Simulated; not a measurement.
## CrO2: which magnetic order is lowest

Aim: find out whether CrO2 carries moments, and which collinear order costs least.

Method: PBEsol with U = 3.5 eV on Cr d; plane-wave spin-polarised DFT, collinear, default PAW files, self-consistent single point.

**1. Set-up**

The structure is orthorhombic, space group Pnnm (No. 58). The conventional cell has a = 4.448 Å, b = 4.529 Å, c = 2.986 Å, α = 90.00°, β = 90.00°, γ = 90.00°. Cr has 6 O at 1.92 to 1.95 Å nearest. Nearest to O lie 3 Cr at 1.92 to 1.95 Å. Farther neighbours and most contacts between anions are not listed.

**2. Order 1, typed as ferro ++**

The first start has every moment pointing the same way.

The input, input.yaml:

```yaml
crystal:
  lattice:
    - [4.4480510066, 0.0, 0.0]
    - [0.0, 4.5292350067, 0.0]
    - [0.0, 0.0, 2.985964]
  atoms:
    - { symbol: Cr, position: [0.5, 0.5, 0.5], spin: 3.0 }
    - { symbol: Cr, position: [0.0, 0.0, 0.0], spin: 3.0 }
    - { symbol: O, position: [0.792969, 0.189817, 0.5] }
    - { symbol: O, position: [0.207031, 0.810183, 0.5] }
    - { symbol: O, position: [0.707031, 0.689817, 0.0] }
    - { symbol: O, position: [0.292969, 0.310183, 0.0] }
magnetization:
  spin_polarized: true
kpoints:
  mp_grid: { grid: [6, 6, 8] }
hamiltonian:
  xc: pbesol
  hubbard:
    sites: [{ species: Cr, l: d, u_eff: 3.5 }]
    projectors: ortho-atomic
scf:
  occupations: { method: fermi_dirac, width: 0.05 }
checkpoint:
  write: ground.run
  compress: false
  write_wavefunctions: false
  write_every: 100000
```

On the command line:

```sh
> dft run input.yaml --threads 8 --pin off --max-ram 15360MiB --backend cpu --events-out ev --progress --plain --runs-dir out
```

Numbers of over 12 decimals in the logs are rounded to 6 here.

The program printed:

```text
Engine: dft, aarch64-unknown-linux-gnu
Pseudopotentials: kind: paw
Pseudopotential: Cr, paw, valence charge 14, recommended cutoff 420 eV (normal), Cr.paw
Pseudopotential: O, paw, valence charge 6, recommended cutoff 420 eV (normal), O.paw
Functional definition: PBEsol
  exchange = pbesol_x
  correlation = pbesol_c
Crystal: 6 atoms, lattice volume = 60.156 Å³
Basis set: ecut = 420 eV, 1173 PW (Γ)
Bands: 35, of which v1, the nominal top of the filled ones, is band 26 counted from 1 (25 counted from 0)
Symmetry: 8 space group operations
Space group: Pnnm (ITA 58), of the structure as read, at distance tolerance 3.9e-5 Å
Magnetic group: BNS 58.393 (UNI 491), of the structure as read, at distance tolerance 3.9e-5 Å
k-points: 80 of 288
Non-local potential: Cr, projectors of the file, l = 0: 3, l = 1: 2, l = 2: 3, l = 3: 1
Non-local potential: O, projectors of the file, l = 0: 2, l = 1: 2, l = 2: 1
PAW form: soft (Blöchl's): semilocal exchange-correlation on the pseudo side does not see the compensation charge
PAW frozen core: Cr, regenerated for the run's functional, and the local potential with it (the file was generated under x = pbe(κ = 0.804, μ = 0.219515), c = pbe(β = 0.066725))
PAW frozen core: O, regenerated for the run's functional, and the local potential with it (the file was generated under x = pbe(κ = 0.804, μ = 0.219515), c = pbe(β = 0.066725))
PAW one-centre angular grid: Cr, 590 points (default); XC on 64 Gauss nodes
PAW one-centre angular grid: O, 110 points (default); XC on 64 Gauss nodes
Initial density: superposition of atomic densities (chi_scale 0.1, normalization cell, long waves kept (reshape's long-wave potential 0.00 eV rms))
Starting moments: Σ|m| = 6 μB on 2 of 6 sites
Initial wavefunctions: pseudopotential atomic-orbital guess
Functional: x = pbesol(κ = 0.804, μ = 0.123457), c = pbesol(β = 0.046)
SCF iter   1: F=—  HF=-8935.361993 eV  |F-HF|=—  |Δ(HF+E_count)|=         —  Δρ=7.58e-2 (↑7.58e-2 ↓5.41e-2)  dr2=3.21e0  dr2_m=1.58e0  M=4.000 μB ∫|m|=5.962 μB  β_m=0.30  ethr=3.10e-3  ⟨swp⟩=5.3  Hψ=18408  notcnv=0  defer=5
preconditioner: auto → Kerker (q_TF=auto, 2.663 Å⁻¹)  [metal: Δε(μ)=0.029 eV  Ē_g=10.999 eV  σ=0.050 eV  W_gap=0.14  n_scr=18 (ndim 8)  ℏωp=28.7 eV  f_vac=0.000  D(μ)=1.47/eV (n_scr^D=10)]
spin=Collinear: Kerker preconditioning applied to the charge; magnetization (m = ρ↑ − ρ↓) channel mixes plain (no charge-response kernel on spin).
SCF iter   2: F=—  HF=-8936.182093 eV  |F-HF|=—  |Δ(HF+E_count)|=   8.20e-1  Δρ=4.47e-2 (↑4.47e-2 ↓3.68e-2)  dr2=4.88e-1  dr2_m=7.06e-1  M=4.000 μB ∫|m|=6.263 μB  β_m=0.30  ethr=3.10e-3  ⟨swp⟩=2.1  Hψ=8762  notcnv=0  defer=147
SCF iter   3: F=—  HF=-8936.740244 eV  |F-HF|=—  |Δ(HF+E_count)|=   5.58e-1  Δρ=3.14e-2 (↑3.14e-2 ↓2.63e-2)  dr2=1.82e-1  dr2_m=3.67e-1  M=4.000 μB ∫|m|=6.322 μB  β_m=0.30  ethr=9.39e-4  ⟨swp⟩=2.0  Hψ=6898  notcnv=0  defer=147
SCF iter   4: F=—  HF=-8937.020889 eV  |F-HF|=—  |Δ(HF+E_count)|=   2.81e-1  Δρ=1.93e-2 (↑1.84e-2 ↓1.93e-2)  dr2=1.79e-2  dr2_m=1.91e-1  M=4.000 μB ∫|m|=6.388 μB  β_m=1.00  ethr=3.50e-4  ⟨swp⟩=2.8  Hψ=11170  notcnv=0  defer=155
SCF iter   5: F=—  HF=-8937.237644 eV  |F-HF|=—  |Δ(HF+E_count)|=   2.17e-1  Δρ=2.89e-3 (↑2.88e-3 ↓2.89e-3)  dr2=4.96e-3  dr2_m=3.07e-3  M=4.000 μB ∫|m|=6.479 μB  β_m=1.00  ethr=3.45e-5  ⟨swp⟩=2.0  Hψ=11043  notcnv=0  defer=159
SCF iter   6: F=—  HF=-8937.302079 eV  |F-HF|=—  |Δ(HF+E_count)|=   6.44e-2  Δρ=1.67e-3 (↑1.67e-3 ↓1.30e-3)  dr2=3.67e-3  dr2_m=4.70e-4  M=4.000 μB ∫|m|=6.494 μB  β_m=1.00  ethr=9.53e-6  ⟨swp⟩=2.0  Hψ=11103  notcnv=0  defer=156
SCF iter   7: F=—  HF=-8937.339018 eV  |F-HF|=—  |Δ(HF+E_count)|=   3.69e-2  Δρ=1.79e-3 (↑1.79e-3 ↓7.04e-4)  dr2=1.10e-3  dr2_m=5.56e-4  M=4.000 μB ∫|m|=6.460 μB  β_m=0.30  ethr=7.07e-6  ⟨swp⟩=2.0  Hψ=11042  notcnv=0  defer=156
SCF iter   8: F=—  HF=-8937.361696 eV  |F-HF|=—  |Δ(HF+E_count)|=   2.27e-2  Δρ=1.24e-3 (↑1.24e-3 ↓9.73e-4)  dr2=1.08e-4  dr2_m=6.45e-4  M=4.000 μB ∫|m|=6.449 μB  β_m=0.30  ethr=2.11e-6  ⟨swp⟩=2.0  Hψ=10949  notcnv=0  defer=156
SCF iter   9: F=—  HF=-8937.374792 eV  |F-HF|=—  |Δ(HF+E_count)|=   1.31e-2  Δρ=1.68e-3 (↑1.68e-3 ↓9.35e-4)  dr2=2.72e-4  dr2_m=9.35e-4  M=4.000 μB ∫|m|=6.428 μB  β_m=0.30  ethr=2.08e-7  ⟨swp⟩=2.0  Hψ=9246  notcnv=0  defer=156
SCF iter  10: F=—  HF=-8937.382587 eV  |F-HF|=—  |Δ(HF+E_count)|=   7.80e-3  Δρ=1.39e-3 (↑9.88e-4 ↓1.39e-3)  dr2=2.45e-4  dr2_m=7.46e-4  M=4.000 μB ∫|m|=6.421 μB  β_m=0.30  ethr=2.08e-7  ⟨swp⟩=2.1  Hψ=9110  notcnv=0  defer=156
[...]
SCF iter  13: F=—  HF=-8937.391900 eV  |F-HF|=—  |Δ(HF+E_count)|=   1.77e-3  Δρ=1.01e-3 (↑9.65e-4 ↓1.01e-3)  dr2=5.86e-6  dr2_m=5.34e-4  M=4.000 μB ∫|m|=6.387 μB  β_m=0.30  ethr=6.18e-9  ⟨swp⟩=2.7  Hψ=10892  notcnv=0  defer=156
SCF iter  14: F=—  HF=-8937.393040 eV  |F-HF|=—  |Δ(HF+E_count)|=   1.14e-3  Δρ=1.29e-3 (↑1.29e-3 ↓6.42e-4)  dr2=2.32e-4  dr2_m=5.11e-4  M=4.000 μB ∫|m|=6.375 μB  β_m=0.30  ethr=6.18e-9  ⟨swp⟩=2.7  Hψ=10775  notcnv=0  defer=156
SCF iter  15: F=—  HF=-8937.393737 eV  |F-HF|=—  |Δ(HF+E_count)|=   6.98e-4  Δρ=1.14e-3 (↑1.14e-3 ↓5.46e-4)  dr2=1.98e-4  dr2_m=3.89e-4  M=4.000 μB ∫|m|=6.369 μB  β_m=0.30  ethr=6.18e-9  ⟨swp⟩=2.0  Hψ=9484  notcnv=0  defer=157
Mixer restart at iter 15: flushing history
spin-set hold released at iteration 15 (site moments' squared step at or under half its running peak, from the soft ceiling on): the magnetisation degrees of freedom join the quasi-Newton model from the next iteration; the mixer history was flushed
SCF iter  16: F=—  HF=-8937.394154 eV  |F-HF|=—  |Δ(HF+E_count)|=   4.17e-4  Δρ=7.86e-4 (↑7.86e-4 ↓5.78e-4)  dr2=1.71e-5  dr2_m=2.53e-4  M=4.000 μB ∫|m|=6.365 μB  β_m=0.65  ethr=6.18e-9  ⟨swp⟩=2.2  Hψ=10144  notcnv=0  defer=157
SCF iter  17: F=—  HF=-8937.394946 eV  |F-HF|=—  |Δ(HF+E_count)|=   7.92e-4  Δρ=1.03e-3 (↑1.03e-3 ↓1.05e-4)  dr2=6.44e-4  dr2_m=1.38e-4  M=4.000 μB ∫|m|=6.343 μB  β_m=0.56  ethr=6.18e-9  ⟨swp⟩=3.0  Hψ=11651  notcnv=0  defer=158
SCF iter  18: F=—  HF=-8937.394932 eV  |F-HF|=—  |Δ(HF+E_count)|=   1.41e-5  Δρ=1.25e-4 (↑1.13e-4 ↓1.25e-4)  dr2=6.11e-7  dr2_m=7.47e-6  M=4.000 μB ∫|m|=6.339 μB  β_m=0.78  ethr=6.18e-9  ⟨swp⟩=3.1  Hψ=11990  notcnv=0  defer=160
SCF iter  19: F=—  HF=-8937.394941 eV  |F-HF|=—  |Δ(HF+E_count)|=   9.17e-6  Δρ=4.77e-5 (↑4.77e-5 ↓2.00e-5)  dr2=3.99e-7  dr2_m=6.01e-7  M=4.000 μB ∫|m|=6.336 μB  β_m=0.89  ethr=1.18e-9  ⟨swp⟩=2.5  Hψ=10431  notcnv=0  defer=160
SCF iter  20: F=—  HF=-8937.394941 eV  |F-HF|=—  |Δ(HF+E_count)|=   4.74e-7  Δρ=2.10e-5 (↑2.10e-5 ↓3.30e-6)  dr2=1.96e-7  dr2_m=7.35e-8  M=4.000 μB ∫|m|=6.335 μB  β_m=0.94  ethr=7.67e-10  ⟨swp⟩=2.0  Hψ=8148  notcnv=0  defer=160
SCF iter  21: F=-8937.394941 eV  HF=-8937.394941 eV  |F-HF|=1.73e-8  |Δ(HF+E_count)|=   4.97e-8  Δρ=4.46e-6 (↑4.46e-6 ↓1.78e-6)  dr2=2.15e-8  dr2_m=1.76e-9  M=4.000 μB ∫|m|=6.334 μB  ethr=1.92e-10  ⟨swp⟩=2.0  Hψ=10406  notcnv=0
SCF 1 converged in 21 iterations: F = -8937.394941 eV  dr2 = 2.15e-8
  greatest PAW one-centre occupation: 1.000 electrons in one spin orbital (limit 2), on the Cr atom at site 0 (counted from 0), in its partial waves of l = 0
SCF converged after 21 iterations
Magnetization: 4.0000 μB (28.0000 up, 24.0000 down)
Absolute magnetization: 6.3344 μB (∫|ρ↑−ρ↓|, with the PAW one-centre terms)
Spin contamination: 0.5874 ħ² per cell (⟨S²⟩ above its minimum at these occupations)
Per-site moments (μB) at R_I (Å): [(2.069135, 0.790441), (2.069135, 0.790441), (-0.265115, 0.790441), (-0.265115, 0.790441), (-0.265115, 0.790441), (-0.265115, 0.790441)]
Free energy (F): -8937.394941 eV
Harris-Foulkes:  -8937.394941 eV  (|F-HF|=1.73e-8)
Internal energy: -8937.386685 eV  (E = F + TS)
E sigma→0 (E₀):  -8937.390813 eV
Entropy (-TS):   -0.008257 eV (-1.376 meV/atom)
Fermi energy:    9.343008 eV
--- Per-component energies (eV) ---
  E_band       = -550.169467
  E_kinetic    = 1367.962708
  E_local      = -4513.392751  (includes V_loc(G=0)·N_el)
  E_nonlocal   = 349.659403
  E_hartree    = 1790.400241
  E_xc         = -563.572083
  E_vxc        = -722.401122  (∫ρ·V_xc dr)
  E_hubbard    = 5.212442  (on-site DFT+U / exact-exchange correction)
  E_vhub       = -4.528893  (the Hubbard potential's part of the band-sum identity)
  E_paw        = -2937.590223  (= ΣΔE_a)
  E_vpaw       = -608.287117  (= ΣTr[D̂ρ^β])
  E_aug_tail   = 0.010673  (compensation charges beyond the density's cutoff)
  E_ewald      = -4436.538246
  E_core_change = 0.461151  (= ΣΔE_core)
  E_smearing   = -0.008257  (= −TS)
  E_closure    = -0.000000  (closes the sum)
  Σ components = -8937.394941   (vs F -8937.394941, Δ=0.00e0)
Occupation matrices written to <dir>
```

Wall time 4.9 s (8 threads of Arm Neoverse V2, shared host); peak memory 0.64 GiB.

Reading the cycles: dr2 is the Hartree energy of the density residual (eV), the measure of convergence; HF is the Harris–Foulkes estimate of the energy, which meets the free energy F at convergence.

Site moment by atom:

| atom | site moment (μB) |
| --- | --- |
| Cr1 | 2.07 |
| Cr2 | 2.07 |
| O3 | -0.27 |
| O4 | -0.27 |
| O5 | -0.27 |
| O6 | -0.27 |

The run ends ferromagnetic, with moments up to 2.07 μB.

**3. Start 2: antiferro q=(0,0,1/2) +−+−**

Wavevectors q are in fractions of the reciprocal vectors of the first cell as typed.

Now an order with opposed moments, at the same cutoff and smearing.

The shells start from the occupation matrices of the lowest run so far, in the hope that the orders share one orbital state.

The cell is doubled to 12 atoms to hold this order.

The input, input.yaml:

```yaml
crystal:
  lattice:
    - [4.4480510066, 0.0, 0.0]
    - [0.0, 4.5292350067, 0.0]
    - [0.0, 0.0, 5.971928]
  atoms:
    - { symbol: Cr, position: [0.5, 0.5, 0.25], spin: 3.0 }
    - { symbol: Cr, position: [0.5, 0.5, 0.75], spin: -3.0 }
    - { symbol: Cr, position: [0.0, 0.0, 0.0], spin: 3.0 }
    - { symbol: Cr, position: [0.0, 0.0, 0.5], spin: -3.0 }
    - { symbol: O, position: [0.792969, 0.189817, 0.25] }
    - { symbol: O, position: [0.792969, 0.189817, 0.75] }
    - { symbol: O, position: [0.207031, 0.810183, 0.25] }
    - { symbol: O, position: [0.207031, 0.810183, 0.75] }
    - { symbol: O, position: [0.707031, 0.689817, 0.0] }
    - { symbol: O, position: [0.707031, 0.689817, 0.5] }
    - { symbol: O, position: [0.292969, 0.310183, 0.0] }
    - { symbol: O, position: [0.292969, 0.310183, 0.5] }
magnetization:
  spin_polarized: true
kpoints:
  mp_grid: { grid: [6, 6, 4] }
hamiltonian:
  xc: pbesol
  hubbard:
    occupation_matrices:
      a0_more:
        matrix:
          - [0.8104, 0.0, 0.0, -0.0157, -0.2528]
          - [0.0, 0.6222, -0.2405, 0.0, 0.0]
          - [0.0, -0.2405, 0.6616, 0.0, 0.0]
          - [-0.0157, 0.0, 0.0, 0.7153, -0.0158]
          - [-0.2528, 0.0, 0.0, -0.0158, 0.5998]
      a0_less:
        matrix:
          - [0.1396, 0.0, 0.0, 0.0052, 0.0912]
          - [0.0, 0.1974, 0.081, 0.0, 0.0]
          - [0.0, 0.081, 0.1872, 0.0, 0.0]
          - [0.0052, 0.0, 0.0, 0.1205, 0.0068]
          - [0.0912, 0.0, 0.0, 0.0068, 0.2184]
      a1_more:
        matrix:
          - [0.8104, 0.0, 0.0, -0.0157, 0.2528]
          - [0.0, 0.6222, 0.2405, 0.0, 0.0]
          - [0.0, 0.2405, 0.6616, 0.0, 0.0]
          - [-0.0157, 0.0, 0.0, 0.7153, 0.0158]
          - [0.2528, 0.0, 0.0, 0.0158, 0.5998]
      a1_less:
        matrix:
          - [0.1396, 0.0, 0.0, 0.0052, -0.0912]
          - [0.0, 0.1974, -0.081, 0.0, 0.0]
          - [0.0, -0.081, 0.1872, 0.0, 0.0]
          - [0.0052, 0.0, 0.0, 0.1205, -0.0068]
          - [-0.0912, 0.0, 0.0, -0.0068, 0.2184]
    sites:
      - { site: 0, l: d, u_eff: 3.5, starting_ns: [{ spin: up, occupation_matrix: a0_more }, { spin: down, occupation_matrix: a0_less }] }
      - { site: 1, l: d, u_eff: 3.5, starting_ns: [{ spin: up, occupation_matrix: a0_less }, { spin: down, occupation_matrix: a0_more }] }
      - { site: 2, l: d, u_eff: 3.5, starting_ns: [{ spin: up, occupation_matrix: a1_more }, { spin: down, occupation_matrix: a1_less }] }
      - { site: 3, l: d, u_eff: 3.5, starting_ns: [{ spin: up, occupation_matrix: a1_less }, { spin: down, occupation_matrix: a1_more }] }
    projectors: ortho-atomic
scf:
  occupations: { method: fermi_dirac, width: 0.05 }
  lower_state_search: "off"
checkpoint:
  write: ground.run
  compress: false
  write_wavefunctions: false
  write_every: 100000
output:
  write_density: true
  write_potential: true
  elf: true
  volumetric_format: npy
```

The program printed:

```text
[...]
Crystal: 12 atoms, lattice volume = 120.312 Å³
Basis set: ecut = 420 eV, 2375 PW (Γ)
Bands: 70, of which v1, the nominal top of the filled ones, is band 52 counted from 1 (51 counted from 0)
Symmetry: 4 space group operations
[...]
k-points: 48 of 144 (time reversal used)
[...]
Starting moments: Σ|m| = 12 μB on 4 of 12 sites
Starting magnetic order: antiferromagnet; a translation exchanges its spin sublattices: spin-degenerate at every k-point
[...]
SCF iter   1: F=—  HF=-17872.643786 eV  |F-HF|=—  |Δ(HF+E_count)|=         —  Δρ=7.65e-2 (↑7.65e-2 ↓7.65e-2)  dr2=1.13e1  dr2_m=3.72e0  M=0.000 μB ∫|m|=10.191 μB  β_m=0.30  ethr=3.10e-3  ⟨swp⟩=4.9  Hψ=10210  notcnv=0  defer=118
[...]
SCF iter   6: F=—  HF=-17873.818448 eV  |F-HF|=—  |Δ(HF+E_count)|=   4.21e-2  Δρ=2.93e-3 (↑2.93e-3 ↓2.93e-3)  dr2=1.58e-2  dr2_m=6.37e-3  M=0.000 μB ∫|m|=11.154 μB  β_m=0.30  ethr=8.51e-6  ⟨swp⟩=2.4  Hψ=6022  notcnv=0  defer=471
[...]
spin-set hold released at iteration 6 (site moments contracting): the magnetisation degrees of freedom join the quasi-Newton model from the next iteration; the mixer history was flushed
SCF iter   7: F=—  HF=-17873.833789 eV  |F-HF|=—  |Δ(HF+E_count)|=   1.53e-2  Δρ=2.60e-3 (↑2.60e-3 ↓2.60e-3)  dr2=1.73e-3  dr2_m=6.67e-3  M=0.000 μB ∫|m|=11.099 μB  β_m=0.65  ethr=8.51e-6  ⟨swp⟩=2.6  Hψ=5264  notcnv=0  defer=455
[...]
SCF iter  15: F=-17873.873144 eV  HF=-17873.873144 eV  |F-HF|=3.20e-9  |Δ(HF+E_count)|=   2.89e-8  Δρ=1.47e-6 (↑1.47e-6 ↓1.47e-6)  dr2=1.51e-8  dr2_m=3.13e-10  M=0.000 μB ∫|m|=10.793 μB  ethr=9.62e-11  ⟨swp⟩=8.5  Hψ=11741  notcnv=0
SCF 1 converged in 15 iterations: F = -17873.873144 eV  dr2 = 1.51e-8
[...]
SCF converged after 15 iterations
Magnetization: 0.0000 μB (52.0000 up, 52.0000 down)
Absolute magnetization: 10.8066 μB (∫|ρ↑−ρ↓|, with the PAW one-centre terms)
[...]
Per-site moments (μB) at R_I (Å): [(1.920467, 0.790441), (-1.920467, 0.790441), (1.920467, 0.790441), (-1.920467, 0.790441), (-0.129621, 0.790441), (0.129621, 0.790441), (-0.129621, 0.790441), (0.129621, 0.790441), (-0.129621, 0.790441), (0.129621, 0.790441), (-0.129621, 0.790441), (0.129621, 0.790441)]
Free energy (F): -17873.873144 eV
[...]
Internal energy: -17873.857164 eV  (E = F + TS)
E sigma→0 (E₀):  -17873.865154 eV
Entropy (-TS):   -0.015981 eV (-1.332 meV/atom)
Fermi energy:    9.099879 eV
[...]
--- Specified on-site occupations, and those of the state reported ---
  electrons in the specified blocks: 17.0896 specified, 16.9998 found
  site 3 (l=d) ↓: largest change of an orbital's occupation 0.1336; electrons 3.4093 specified, 3.2899 found; spectral distance 0.1450
  site 2 (l=d) ↑: largest change of an orbital's occupation 0.1336; electrons 3.4093 specified, 3.2899 found; spectral distance 0.1450
[...]
--- Band table (eV; the first three rows and the last of 96) ---
  k-point 0 ↑: bands = [... 48 lower, 8.5658, 8.7707, 8.7752, 8.7794, 9.0963, 9.9129, 11.2487, 11.9521, ... 14 higher]
  k-point 1 ↑: bands = [... 48 lower, 8.1309, 8.6791, 9.0132, 9.0961, 9.1172, 9.8922, 11.3067, 11.9284, ... 14 higher]
  k-point 2 ↑: bands = [... 48 lower, 8.0109, 8.2784, 8.9909, 9.2675, 9.2778, 9.8637, 11.3616, 11.9114, ... 14 higher]
  k-point 47 ↓: bands = [... 48 lower, 7.7900, 7.7900, 8.3685, 8.3685, 9.9168, 9.9168, 12.0146, 12.0146, ... 14 higher]
Occupation matrices written to <dir>
```

The job ended after 9 s (8 threads; peak memory 0.98 GiB).

Site moment by atom:

```csv
atom,site moment (μB)
Cr1,1.92
Cr2,-1.92
Cr3,1.92
Cr4,-1.92
O5,-0.13
O6,0.13
O7,-0.13
O8,0.13
O9,-0.13
O10,0.13
O11,-0.13
O12,0.13
```

The run ends antiferromagnetic, with moments up to 1.92 μB, 76.4 meV an atom above the first run in free energy.

**4. Start 3: antiferro +−**

A self-consistent run from these starting moments shows which magnetic state they lead to.

To compare like with like, the orbital state of the lowest run so far is carried over.

The input, input.yaml:

```yaml
crystal:
  lattice:
    - [4.4480510066, 0.0, 0.0]
    - [0.0, 4.5292350067, 0.0]
    - [0.0, 0.0, 2.985964]
  atoms:
    - { symbol: Cr, position: [0.5, 0.5, 0.5], spin: 3.0 }
    - { symbol: Cr, position: [0.0, 0.0, 0.0], spin: -3.0 }
    - { symbol: O, position: [0.792969, 0.189817, 0.5] }
    - { symbol: O, position: [0.207031, 0.810183, 0.5] }
    - { symbol: O, position: [0.707031, 0.689817, 0.0] }
    - { symbol: O, position: [0.292969, 0.310183, 0.0] }
magnetization:
  spin_polarized: true
kpoints:
  mp_grid: { grid: [6, 6, 8] }
hamiltonian:
  xc: pbesol
  hubbard:
    occupation_matrices:
      a0_more:
        matrix:
          - [0.8104, 0.0, 0.0, -0.0157, -0.2528]
          - [0.0, 0.6222, -0.2405, 0.0, 0.0]
          - [0.0, -0.2405, 0.6616, 0.0, 0.0]
          - [-0.0157, 0.0, 0.0, 0.7153, -0.0158]
          - [-0.2528, 0.0, 0.0, -0.0158, 0.5998]
      a0_less:
        matrix:
          - [0.1396, 0.0, 0.0, 0.0052, 0.0912]
          - [0.0, 0.1974, 0.081, 0.0, 0.0]
          - [0.0, 0.081, 0.1872, 0.0, 0.0]
          - [0.0052, 0.0, 0.0, 0.1205, 0.0068]
          - [0.0912, 0.0, 0.0, 0.0068, 0.2184]
      a1_more:
        matrix:
          - [0.8104, 0.0, 0.0, -0.0157, 0.2528]
          - [0.0, 0.6222, 0.2405, 0.0, 0.0]
          - [0.0, 0.2405, 0.6616, 0.0, 0.0]
          - [-0.0157, 0.0, 0.0, 0.7153, 0.0158]
          - [0.2528, 0.0, 0.0, 0.0158, 0.5998]
      a1_less:
        matrix:
          - [0.1396, 0.0, 0.0, 0.0052, -0.0912]
          - [0.0, 0.1974, -0.081, 0.0, 0.0]
          - [0.0, -0.081, 0.1872, 0.0, 0.0]
          - [0.0052, 0.0, 0.0, 0.1205, -0.0068]
          - [-0.0912, 0.0, 0.0, -0.0068, 0.2184]
    sites:
      - { site: 0, l: d, u_eff: 3.5, starting_ns: [{ spin: up, occupation_matrix: a0_more }, { spin: down, occupation_matrix: a0_less }] }
      - { site: 1, l: d, u_eff: 3.5, starting_ns: [{ spin: up, occupation_matrix: a1_less }, { spin: down, occupation_matrix: a1_more }] }
    projectors: ortho-atomic
scf:
  occupations: { method: fermi_dirac, width: 0.05 }
  lower_state_search: "off"
checkpoint:
  write: ground.run
  compress: false
  write_wavefunctions: false
  write_every: 100000
```

The program printed:

```text
[...]
Crystal: 6 atoms, lattice volume = 60.156 Å³
Basis set: ecut = 420 eV, 1173 PW (Γ)
Bands: 35, of which v1, the nominal top of the filled ones, is band 26 counted from 1 (25 counted from 0)
Symmetry: 4 space group operations
[...]
k-points: 100 of 288
[...]
Starting moments: Σ|m| = 6 μB on 2 of 6 sites
[...]
Free energy (F): -8936.788027 eV
[...]
Internal energy: -8936.770180 eV  (E = F + TS)
E sigma→0 (E₀):  -8936.779104 eV
Entropy (-TS):   -0.017848 eV (-2.975 meV/atom)
Fermi energy:    9.221808 eV
[...]
--- Specified on-site occupations, and those of the state reported ---
  electrons in the specified blocks: 8.5448 specified, 8.4849 found
[...]
Occupation matrices written to <dir>
[key lines of the parts left out:]
SCF converged after 22 iterations
Magnetization: -0.0004 μB (25.9998 up, 26.0002 down)
```

Wall time 5.9 s (8 threads); peak memory 0.68 GiB.

Site moment by atom:

```csv
atom,site moment (μB)
Cr1,1.85
Cr2,-1.85
O3,0.02
O4,0.02
O5,-0.02
O6,-0.02
```

The run ends antiferromagnetic, with moments up to 1.85 μB, 101 meV an atom above the first run in free energy.

(Continued in part 2 of 2.)

[Logs and program files are shortened in this print: banners, set-up blocks, solver, clock and traceback lines can be left out without a mark of their own.]

[Logs are printed without paths, hosts, clocks, repeated set-up lines and the standing remarks that a program may print on its own settings, such as how far it seeks lower states.]

[Hosts, paths, dates, database ids (printed as entryN), source tags and the programs' standing remarks are cut or masked in the printed files.]

[Where a cell is said to come from a database of computed structures, the database is the Materials Project.]
